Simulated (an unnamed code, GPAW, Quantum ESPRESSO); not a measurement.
# SrBi2O6: valence-band photoemission

Aim: the valence spectrum of SrBi2O6 from He I to hard X-rays, and which orbitals make each feature.

Method: DFT, PBE, plane-wave PAW, default files, scalar-relativistic, in the first sound run; inputs show where later runs differ, in the unnamed code, Quantum ESPRESSO 7.5 and GPAW 26.7.0.

## (1) Set-up

It takes space group P-31m (No. 162, trigonal). The conventional cell has a = 5.541 Å, b = 5.541 Å, c = 5.340 Å, α = 90.00°, β = 90.00°, γ = 120.00°. Bi has 6 O at 2.12 Å nearest. Sr has 6 O at 2.54 Å nearest. Nearest to O lie 2 Bi at 2.12 Å and 1 Sr at 2.54 Å. Farther neighbours and most contacts between anions are not listed.

## (2) Self-consistent run, DOS and bands

The base run gives the projected DOS, from which the spectra are built. The DOS is taken on a denser mesh than the density.

Contents of input.yaml:

```yaml
crystal:
  lattice:
    - [5.5406, 0.0, 0.0]
    - [-2.7703, 4.7983003522, 0.0]
    - [0.0, 0.0, 5.34]
  atoms:
    - { symbol: Bi, position: [0.6666666667, 0.3333333333, 0.5] }
    - { symbol: Bi, position: [0.3333333333, 0.6666666667, 0.5] }
    - { symbol: Sr, position: [0.0, 0.0, 0.0] }
    - { symbol: O, position: [0.6278, 0.6278, 0.7236] }
    - { symbol: O, position: [0.3722, 0.0, 0.7236] }
    - { symbol: O, position: [0.0, 0.3722, 0.7236] }
    - { symbol: O, position: [0.3722, 0.3722, 0.2764] }
    - { symbol: O, position: [0.0, 0.6278, 0.2764] }
    - { symbol: O, position: [0.6278, 0.0, 0.2764] }
kpoints:
  mp_grid: { grid: [6, 6, 4] }
  band_path:
    path:
      - [[0.0, 0.0, 0.0], [0.5, 0.0, 0.0], [0.333333, 0.333333, 0.0], [0.0, 0.0, 0.0], [0.0, 0.0, 0.5], [0.5, 0.0, 0.5], [0.333333, 0.333333, 0.5], [0.0, 0.0, 0.5]]
      - [[0.5, 0.0, 0.5], [0.5, 0.0, 0.0]]
      - [[0.333333, 0.333333, 0.5], [0.333333, 0.333333, 0.0]]
    npoints: 10
scf:
  occupations: { method: fermi_dirac, width: 0.02 }
  n_extra_bands: 22
hamiltonian:
  xc: pbe
  pseudopotentials: { kind: paw }
output:
  forces: true
  stress: true
  dos:
    projected: true
    de: 0.05
    e_range: [-30, 12]
    nscf_kmesh: { grid: [12, 12, 8] }
  fatbands: true
  write_density: true
  write_potential: true
  elf: true
  volumetric_format: npy
```

Run with:

```sh
$ dft run input.yaml --threads 4 --pin off --max-ram 12288MiB --backend cpu --events-out ev --progress --plain --runs-dir out
```

Numbers of over 12 decimals in the logs are rounded to 6 here.

Log:

```text
scf.n_extra_bands = 22 over 38 filled bands (N_el = 76.0): the run solves 60 bands
Engine: dft, x86_64-unknown-linux-gnu
Pseudopotentials: kind: paw
Pseudopotential: Bi, paw, valence charge 15, recommended cutoff 420 eV (normal), Bi.paw
Pseudopotential: Sr, paw, valence charge 10, recommended cutoff 420 eV (normal), Sr.paw
Pseudopotential: O, paw, valence charge 6, recommended cutoff 420 eV (normal), O.paw
Functional definition: PBE
  parameter kappa = 0.804
  parameter beta = 0.066725
  exchange = pbe_x(kappa = kappa, mu = beta*pi^2/3)
  correlation = pbe_c(beta = beta)
Crystal: 9 atoms, lattice volume = 141.966 Å³
Basis set: ecut = 420 eV, 2777 PW (Γ), exchange–correlation on 80×80×72 points (8 copies of the dense FFT grid, shifted against one another)
Bands: 60, of which v1, the nominal top of the filled ones, is band 38 counted from 1 (37 counted from 0)
Symmetry: 12 space group operations
Space group: P-31m (ITA 162), of the structure as read, at distance tolerance 5.2e-5 Å
k-points: 24 of 144
Non-local potential: Bi, projectors of the file, l = 0: 2, l = 1: 2, l = 2: 2, l = 3: 2
Non-local potential: Sr, projectors of the file, l = 0: 3, l = 1: 2, l = 2: 2
Non-local potential: O, projectors of the file, l = 0: 2, l = 1: 2, l = 2: 1
PAW form: soft (Blöchl's): semilocal exchange-correlation on the pseudo side does not see the compensation charge
PAW one-centre angular grid: Bi, 590 points (default); XC on 64 Gauss nodes
PAW one-centre angular grid: Sr, 110 points (default); XC on 64 Gauss nodes
PAW one-centre angular grid: O, 110 points (default); XC on 64 Gauss nodes
Initial density: superposition of atomic densities (neutral atoms: chi_scale 0, normalization atom), corrected by the library's trained network
Initial wavefunctions: pseudopotential atomic-orbital guess
Functional: x = pbe(κ = 0.804, μ = 0.219515), c = pbe(β = 0.066725)
SCF iter   1: F=—  HF=-31739.219657 eV  |F-HF|=—  |Δ(HF+E_count)|=         —  Δρ=2.15e-3  dr2=3.04e-3  ethr=1.77e-3  ⟨swp⟩=6.9  Hψ=7270  notcnv=0  defer=137
preconditioner: auto → Resta (q_TF=auto, 2.458 Å⁻¹)  ε∞=2.7  [insulator: Δε(μ)=1.451 eV  Ē_g=20.738 eV  σ=0.020 eV  W_gap=1.00  n_scr=28 (ndim 8)  ℏωp=26.8 eV  f_vac=0.104  D(μ)=0.00/eV (n_scr^D=0)  ε∞_Penn≈2.7]
SCF iter   2: F=—  HF=-31739.226359 eV  |F-HF|=—  |Δ(HF+E_count)|=   6.70e-3  Δρ=1.03e-3  dr2=6.20e-4  ethr=4.00e-6  ⟨swp⟩=3.1  Hψ=2994  notcnv=0  defer=359
SCF iter   3: F=—  HF=-31739.226783 eV  |F-HF|=—  |Δ(HF+E_count)|=   4.24e-4  Δρ=5.38e-4  dr2=1.42e-4  ethr=8.16e-7  ⟨swp⟩=2.0  Hψ=1469  notcnv=0  defer=359
SCF iter   4: F=—  HF=-31739.227076 eV  |F-HF|=—  |Δ(HF+E_count)|=   2.94e-4  Δρ=1.01e-4  dr2=1.55e-5  ethr=1.86e-7  ⟨swp⟩=2.0  Hψ=1990  notcnv=0  defer=359
SCF iter   5: F=—  HF=-31739.227023 eV  |F-HF|=—  |Δ(HF+E_count)|=   5.37e-5  Δρ=3.67e-5  dr2=1.84e-6  ethr=2.04e-8  ⟨swp⟩=2.0  Hψ=1494  notcnv=0  defer=359
SCF iter   6: F=-31739.227024 eV  HF=-31739.227024 eV  |F-HF|=9.29e-8  |Δ(HF+E_count)|=   1.26e-6  Δρ=7.06e-6  dr2=9.58e-8  ethr=1.32e-10  ⟨swp⟩=16.0  Hψ=12846  notcnv=0
SCF 1 converged in 6 iterations: F = -31739.227024 eV  dr2 = 9.58e-8
  greatest PAW one-centre occupation: 0.995 electrons in one spin orbital (limit 2), on the Bi atom at site 1 (counted from 0), in its partial waves of l = 2
NSCF: frozen V_eff on 93 k-points
NSCF: frozen V_eff on 131 k-points
SCF converged after 6 iterations
Free energy (F): -31739.227024 eV
Harris-Foulkes:  -31739.227024 eV  (|F-HF|=9.29e-8)
Internal energy: -31739.227024 eV  (E = F + TS)
E sigma→0 (E₀):  -31739.227024 eV
Fermi energy:    7.103160 eV
--- Per-component energies (eV) ---
  E_band       = -368.256610
  E_kinetic    = 1899.198820
  E_local      = -6502.329780  (includes V_loc(G=0)·N_el)
  E_nonlocal   = 1633.180373
  E_hartree    = 2228.695249
  E_xc         = -910.780997
  E_vxc        = -1006.583484  (∫ρ·V_xc dr)
  E_paw        = -24985.648443  (= ΣΔE_a)
  E_vpaw       = -849.112922  (= ΣTr[D̂ρ^β])
  E_aug_tail   = 0.012957  (compensation charges beyond the density's cutoff)
  E_ewald      = -5101.555202
  E_smearing   = -0.000000  (= −TS)
  E_closure    = 0.000000  (closes the sum)
  Σ components = -31739.227024   (vs F -31739.227024, Δ=0.00e0)
--- Forces (eV/Å), atoms counted from 1 ---
  atom   1  Bi    -0.00000000    -0.00000000    -0.00000000
  atom   2  Bi    -0.00000000     0.00000000     0.00000000
  atom   3  Sr    -0.00000000     0.00000000     0.00000000
  atom   4  O      0.05555870     0.09623049     0.05576630
  atom   5  O     -0.11111740     0.00000000     0.05576630
  atom   6  O      0.05555870    -0.09623049     0.05576630
  atom   7  O     -0.05555870    -0.09623049    -0.05576630
  atom   8  O     -0.05555870     0.09623049    -0.05576630
  atom   9  O      0.11111740     0.00000000    -0.05576630
  max |Σ_I F_I| component: 2.08e-17 eV/Å
--- Stress (GPa, compression-positive) ---
        5.792860       0.000000      -0.000000
        0.000000       5.792860       0.000000
       -0.000000       0.000000       3.513783
  P = ⅓ Tr σ = 5.0332 GPa (50.332 kbar)
--- Band table (eV; the first three rows and the last of 24) ---
  k-point 0: bands = [... 34 lower, 5.9982, 6.0411, 6.1171, 6.1171, 7.8077, 9.7904, 12.9853, 14.0888, ... 18 higher]
  k-point 1: bands = [... 34 lower, 6.0419, 6.0419, 6.1489, 6.1489, 8.3045, 9.9417, 12.6397, 14.2494, ... 18 higher]
  k-point 2: bands = [... 34 lower, 5.9466, 5.9466, 6.2389, 6.2389, 8.7188, 10.0915, 12.3488, 14.4710, ... 18 higher]
  k-point 23: bands = [... 34 lower, 5.8540, 5.9425, 5.9425, 6.3599, 9.3009, 9.3009, 13.5832, 13.5832, ... 18 higher]
```

Run time: 14 s. Hardware: 4 threads of AMD EPYC 9R14 (Zen 4), shared host; peak memory 1 GiB.

The column dr2 measures how far the density is from self-consistency, as an energy; F and HF (Harris–Foulkes) agree once it is small.

Numbers from this step:

```yaml
free_energy: -31739.2270 eV
fermi_energy: 7.103 eV
symmetry_operations: 12
pressure: 5.033 GPa
gap_on_the_k_mesh: 1.448 eV
zero_of_energy: valence-band maximum
share_of_occupied_states_in_no_projected_shell: 0.0066 of the occupied states in the window
gap_on_the_path: 1.516 eV
least_direct_gap_on_the_path: 1.691 eV
valence_top_on_path: -0.0682 eV
```

The electronic bands at the labelled points (eV, zero at the valence-band maximum; v1 is the highest filled band, c1 the lowest empty one):

```csv
point,v4,v3,v2,v1,c1,c2,c3
Γ,-0.36,-0.32,-0.24,-0.24,1.45,3.43,6.62
halfway,-0.50,-0.24,-0.21,-0.08,2.18,3.36,6.98
M,-0.41,-0.36,-0.17,-0.14,2.91,3.08,6.75
halfway,-0.45,-0.33,-0.15,-0.14,2.93,3.08,6.86
K,-0.47,-0.24,-0.24,-0.12,3.01,3.01,7.08
halfway,-0.58,-0.27,-0.15,-0.08,2.33,3.33,7.08
Γ,-0.36,-0.32,-0.24,-0.24,1.45,3.43,6.62
halfway,-0.32,-0.32,-0.21,-0.21,1.95,3.58,6.28
A,-0.41,-0.41,-0.12,-0.12,2.36,3.73,5.99
halfway,-0.51,-0.40,-0.20,-0.15,2.51,3.55,6.64
L,-0.47,-0.28,-0.25,-0.18,2.73,3.26,7.16
halfway,-0.50,-0.26,-0.22,-0.17,2.80,3.19,7.09
H,-0.55,-0.23,-0.23,-0.17,3.00,3.00,6.98
halfway,-0.53,-0.37,-0.20,-0.14,2.56,3.50,6.74
A,-0.41,-0.41,-0.12,-0.12,2.36,3.73,5.99
jump to L,-0.47,-0.28,-0.25,-0.18,2.73,3.26,7.16
halfway,-0.51,-0.38,-0.22,-0.07,2.82,3.17,7.06
M,-0.41,-0.36,-0.17,-0.14,2.91,3.08,6.75
jump to H,-0.55,-0.23,-0.23,-0.17,3.00,3.00,6.98
halfway,-0.40,-0.27,-0.14,-0.14,3.07,3.07,6.82
K,-0.47,-0.24,-0.24,-0.12,3.01,3.01,7.08
```

Of the projections kept (Bi s, Bi p, Sr s, O s, O p, not projected), the largest for each band there; the rest of the weight can lie on other orbitals:

```
point        v4        v3        v2        v1        c1        c2         c3
    Γ  O p 0.98  O p 0.96  O p 0.97  O p 0.97  O p 0.49  O p 0.65  Bi p 0.70
    M  O p 0.98  O p 0.96  O p 0.98  O p 0.98  O p 0.65  O p 0.63  Bi p 0.39
    K  O p 0.98  O p 0.97  O p 0.97  O p 0.98  O p 0.64  O p 0.64  Bi p 0.62
    Γ  O p 0.98  O p 0.96  O p 0.97  O p 0.97  O p 0.49  O p 0.65  Bi p 0.70
    A  O p 0.98  O p 0.98  O p 0.98  O p 0.98  O p 0.63  O p 0.66  Bi p 0.55
    L  O p 0.97  O p 0.98  O p 0.98  O p 0.98  O p 0.63  O p 0.65  Bi p 0.61
```

The DOS has structure finer than the step of the table below, so its rows give means over 1 eV, whole bins alone (the curve runs from -23.6 to 12.7 eV). Peaks (eV: height): total -21.4: 45.9, -13.5: 23.5, -0.5: 18.8, -0.2: 18.3; O 2p -3.7: 6.68, -0.8: 16.3, -0.5: 18.3, -0.2: 17.9; Bi 6p 6.9: 3.19, 7.3: 4.33, 9.5: 3.83, 10.2: 3.20; Bi 6s -8.5: 1.54, -7.6: 1.46, 2.7: 1.11, 3.2: 1.47; O 2s -17.7: 2.44, -16.5: 13.3, -16.1: 8.02, -15.1: 6.16.

* holds the states left over by the projection beside any projected weight of its own. DOS against E, zero at the valence-band maximum; means over each step; 7 of 10 lines; values in states/eV/cell:

| E (eV) | total | O 2p | Bi 6p | Bi 6s | O 2s | Sr 4d* | Sr 5s |
| --- | --- | --- | --- | --- | --- | --- | --- |
| -23 | 0 | 0 | 0 | 0 | 0 | 0 | 0 |
| -22 | 7.20 | 0.0820 | 0.0242 | 0.00819 | 0.439 | 0 | 0.00246 |
| -21 | 12.8 | 0.0506 | 0.0100 | 0.00656 | 0.0368 | 0 | 4.7e-4 |
| -20 | 0 | 0 | 0 | 0 | 0 | 0 | 0 |
| -19 | 0 | 0 | 0 | 0 | 0 | 0 | 0 |
| -18 | 1.90 | 0.0517 | 0.116 | 0.427 | 1.20 | 0 | 0.0514 |
| -17 | 2.49 | 0.0347 | 0.380 | 0.166 | 1.79 | 0 | 0.0139 |
| -16 | 4.05 | 0.0222 | 0.564 | 0.0187 | 3.13 | 0 | 0.0249 |
| -15 | 3.56 | 0.0125 | 0.101 | 0.0159 | 2.83 | 0 | 0.0256 |
| -14 | 2.27 | 0.0617 | 0.00942 | 0.0172 | 0.0891 | 0 | 6.7e-4 |
| -13 | 3.73 | 0.0830 | 0.0173 | 0.0106 | 0.324 | 0 | 0.00103 |
| -12 | 0 | 0 | 0 | 0 | 0 | 0 | 0 |
| -11 | 0 | 0 | 0 | 0 | 0 | 0 | 0 |
| -10 | 0.0197 | 0.00641 | 4.3e-6 | 0.0130 | 1.5e-4 | 5.7e-5 | 0 |
| -9 | 1.40 | 0.441 | 0.00238 | 0.823 | 0.122 | 0.00517 | 1.1e-4 |
| -8 | 1.28 | 0.387 | 0.00339 | 0.623 | 0.246 | 0.00704 | 4.2e-4 |
| -7 | 1.30 | 0.388 | 0.00196 | 0.552 | 0.332 | 0.00826 | 0.00690 |
| -6 | 0 | 0 | 0 | 0 | 0 | 0 | 0 |
| -5 | 0 | 0 | 0 | 0 | 0 | 0 | 0 |
| -4 | 4.18 | 2.97 | 0.952 | 0.00183 | 0.172 | 0.0457 | 0.0152 |
| -3 | 5.16 | 4.01 | 0.861 | 0.00577 | 0.174 | 0.0635 | 0.0210 |
| -2 | 3.45 | 2.99 | 0.246 | 0.00133 | 0.0699 | 0.0595 | 0.0637 |
| -1 | 11.6 | 11.1 | 0.0789 | 0.00803 | 0.0285 | 0.212 | 0.0789 |
| 0 | 7.61 | 7.43 | 0.0251 | 0.00293 | 0.0106 | 0.0881 | 0.00236 |
| 1 | 0.00144 | 7.3e-4 | 0 | 3.0e-4 | 1.5e-4 | 1.8e-5 | 2.4e-4 |
| 2 | 0.668 | 0.403 | 0.00195 | 0.171 | 0.0380 | 0.0150 | 0.0369 |
| 3 | 3.02 | 1.94 | 0.00691 | 0.906 | 0.0578 | 0.0972 | 0.0108 |
| 4 | 0.308 | 0.203 | 5.4e-5 | 0.0972 | 8.2e-4 | 0.00703 | 0 |
| 5 | 0 | 0 | 0 | 0 | 0 | 0 | 0 |
| 6 | 0.161 | 0.0183 | 0.0929 | 6.8e-4 | 0.0272 | 0.00881 | 0.0132 |
| 7 | 3.92 | 0.548 | 2.19 | 0.0173 | 0.404 | 0.574 | 0.177 |
| 8 | 5.43 | 0.567 | 1.63 | 0.0194 | 0.212 | 2.87 | 0.134 |
| 9 | 5.50 | 0.534 | 1.53 | 0.0413 | 0.121 | 3.14 | 0.136 |
| 10 | 3.31 | 0.585 | 1.86 | 0.00620 | 0.0402 | 0.654 | 0.169 |
| 11 | 5.99 | 0.420 | 0.658 | 0.00399 | 0.0162 | 4.12 | 0.767 |
| 12 | 5.05 | 0.146 | 0.166 | 0.0102 | 0.00757 | 4.51 | 0.203 |

Simulated valence spectra by photon energy, shown to 13 eV, since a deeper line would dwarf them at some energies; the 100 % can be that line's tail at the edge; this run's widths, added to any smearing of the DOS itself: Gaussian 0.2 eV, Lorentzian 0.1 eV plus 0.05 an eV of depth. Intensity against binding energy, zero at the valence-band maximum; values in % of the maximum within 13 eV:

```
binding energy (eV)  21.2 eV  40.8 eV  1486.7 eV  5950 eV  9251.7 eV
               -1.0     1.28     1.34       1.51     1.79       1.94
               -0.5     2.97     3.03       2.07     2.16       2.34
                0.0     42.5     42.5       12.5     6.86       6.95
                0.5     98.4     98.4       31.7     20.0       20.4
                1.0     76.3     75.8       25.3     16.8       17.9
                1.5     33.1     32.6       14.1     13.0       15.6
                2.0     19.2     18.5       10.9     13.0       16.3
                2.5     23.8     22.4       15.3     22.0       29.1
                3.0     30.3     27.9       20.8     32.4       43.6
                3.5     30.2     27.5       24.9     38.7       52.0
                4.0     22.1     19.6       18.6     32.2       44.1
                4.5     5.85     5.30       6.57     10.8       14.3
                5.0     1.68     1.67       3.76     5.59       6.93
                5.5    0.983     1.08       3.70     5.43       6.71
                6.0    0.822    0.962       4.41     6.68       8.54
                6.5     1.20     1.38       7.47     12.1       16.7
                7.0     3.17     3.39       18.9     33.0       48.3
                7.5     4.24     4.39       24.7     45.2       67.2
                8.0     2.68     2.78       16.2     30.7       45.3
                8.5     3.86     3.73       21.3     44.6       67.6
                9.0     3.10     3.00       17.7     37.9       57.2
                9.5     1.57     1.72       11.7     22.5       32.3
               10.0    0.545    0.959       8.64     12.7       15.7
               10.5    0.296    0.854       9.10     11.6       13.1
               11.0    0.202    0.927       10.9     13.0       13.9
               11.5        -     1.14       14.4     16.2       17.0
               12.0        -     1.60       21.5     23.1       23.7
               12.5        -     2.80       39.4     40.7       41.1
```

Maxima picked by a test of local sharpness, so broad peaks and shoulders can be missing; peaks within 0.45 eV of a curve's cut are left out. Valence peaks, by row, the first 40 of 46 rows:

```
photon energy (eV)  binding energy (eV)  height (% of the maximum within 13 eV)  main shell  its share (%)
              21.2                 7.44                                     4.3        O 2p          78.62
              21.2                 3.54                                   30.45        O 2p          84.43
              21.2                 3.04                                   30.93        O 2p          86.85
              21.2                 2.59                                   25.61        O 2p          88.78
              21.2               0.5402                                     100        O 2p          98.35
              21.2               0.2402                                   95.99        O 2p          98.64
              40.8                21.39                                   71.41       Bi 5d          98.78
              40.8                15.29                                    8.71        O 2s          54.17
              40.8                13.49                                   14.37       Sr 4p          81.87
              40.8                 7.44                                   4.461        O 2p           76.3
              40.8                 3.54                                   27.65        O 2p           93.5
              40.8                 3.04                                   28.47        O 2p          94.88
              40.8                 2.59                                   23.95        O 2p          95.47
              40.8               0.5402                                     100        O 2p          98.88
              40.8               0.2402                                   95.97        O 2p          99.19
              1487                21.39                                   899.5       Bi 5d          99.25
              1487                16.19                                   108.5        O 2s           63.3
              1487                15.29                                   117.4        O 2s          55.74
              1487                13.49                                   210.8       Sr 4p          88.35
              1487                 8.54                                   21.56       Bi 6s          52.93
              1487                 7.44                                   25.06       Bi 6s          43.18
              1487                 3.59                                   25.39       Bi 6p          38.59
              1487                 1.69                                   14.68        O 2p          39.38
              1487               0.5902                                   32.78        O 2p           59.6
              5950                21.39                                    1298       Bi 5d          99.57
              5950                17.84                                   83.23       Bi 5d          53.07
              5950                16.24                                   105.9        O 2s          42.11
              5950                15.29                                   112.7       Bi 5d          39.97
              5950                13.49                                   208.6       Sr 4p          87.71
              5950                 8.59                                   45.44       Bi 6s          80.44
              5950                 7.44                                   45.67       Bi 6s          75.55
              5950                 4.04                                    32.8       Bi 6p          79.63
              5950                 3.59                                    39.7       Bi 6p          74.57
              5950                 1.79                                   15.64       Bi 6p          49.65
              5950               0.5902                                   21.24       Bi 5d          66.76
              9252                21.39                                    1319       Bi 5d          99.53
              9252                17.79                                   93.65       Bi 5d          46.95
              9252                16.29                                   113.4        O 2s          38.17
              9252                15.29                                   115.5       Bi 5d          39.58
              9252                13.49                                     208       Sr 4p          86.93
```

The intensity has structure finer than the step of the table below, so its rows give means over 1 eV, whole bins alone (the curve runs from -23.6 to 1.43 eV). Peaks (eV: height): O K -0.6: 99.9; O K, E along x -0.6: 98.8; O K, E along y -0.6: 98.8; O K, E along z -3.4: 30.4, -0.3: 109.

Shapes are the site's partial DOS without matrix elements, which overweights lines from ligand s bands. The intensity by emission energy less the core level's binding energy, zero at the valence-band maximum; means over each step; values in % of the unpolarised maximum:

```csv
emission energy less the core level's binding energy (eV),O K,"O K, E along x","O K, E along y","O K, E along z"
-23,0.119,0.102,0.102,0.153
-22,0.346,0.307,0.307,0.424
-21,0.294,0.293,0.293,0.298
-20,0.119,0.112,0.112,0.133
-19,0.123,0.0986,0.0986,0.173
-18,0.261,0.185,0.185,0.413
-17,0.278,0.211,0.211,0.412
-16,0.224,0.192,0.192,0.288
-15,0.201,0.199,0.199,0.204
-14,0.456,0.410,0.410,0.549
-13,0.493,0.452,0.452,0.577
-12,0.201,0.207,0.207,0.189
-11,0.237,0.269,0.269,0.174
-10,0.615,0.794,0.794,0.258
-9,2.40,3.21,3.21,0.786
-8,2.75,3.04,3.04,2.16
-7,2.55,2.09,2.09,3.46
-6,0.955,0.936,0.936,0.992
-5,2.25,2.53,2.53,1.70
-4,18.1,19.7,19.7,14.9
-3,25.5,25.9,25.9,24.6
-2,23.1,25.5,25.5,18.4
-1,70.9,68.6,68.6,75.5
0,50.0,45.4,45.4,59.3
```

(Continued in part 2 of 9.)

[Logs are printed without paths, hosts, clocks, repeated set-up lines and the standing remarks that a program may print on its own settings, such as how far it seeks lower states.]

[Hosts, paths, dates, database ids (printed as entryN), source tags and the programs' standing remarks are cut or masked in the printed files.]

[Maps of the electrostatic potential energy from the unnamed code leave out the sawtooth potential of an applied field or a dipole correction, so their vacuum need not be flat; work functions include it.]

[Peak lists hold at most the 14 tallest peaks of each spectrum; further lines can be left out.]
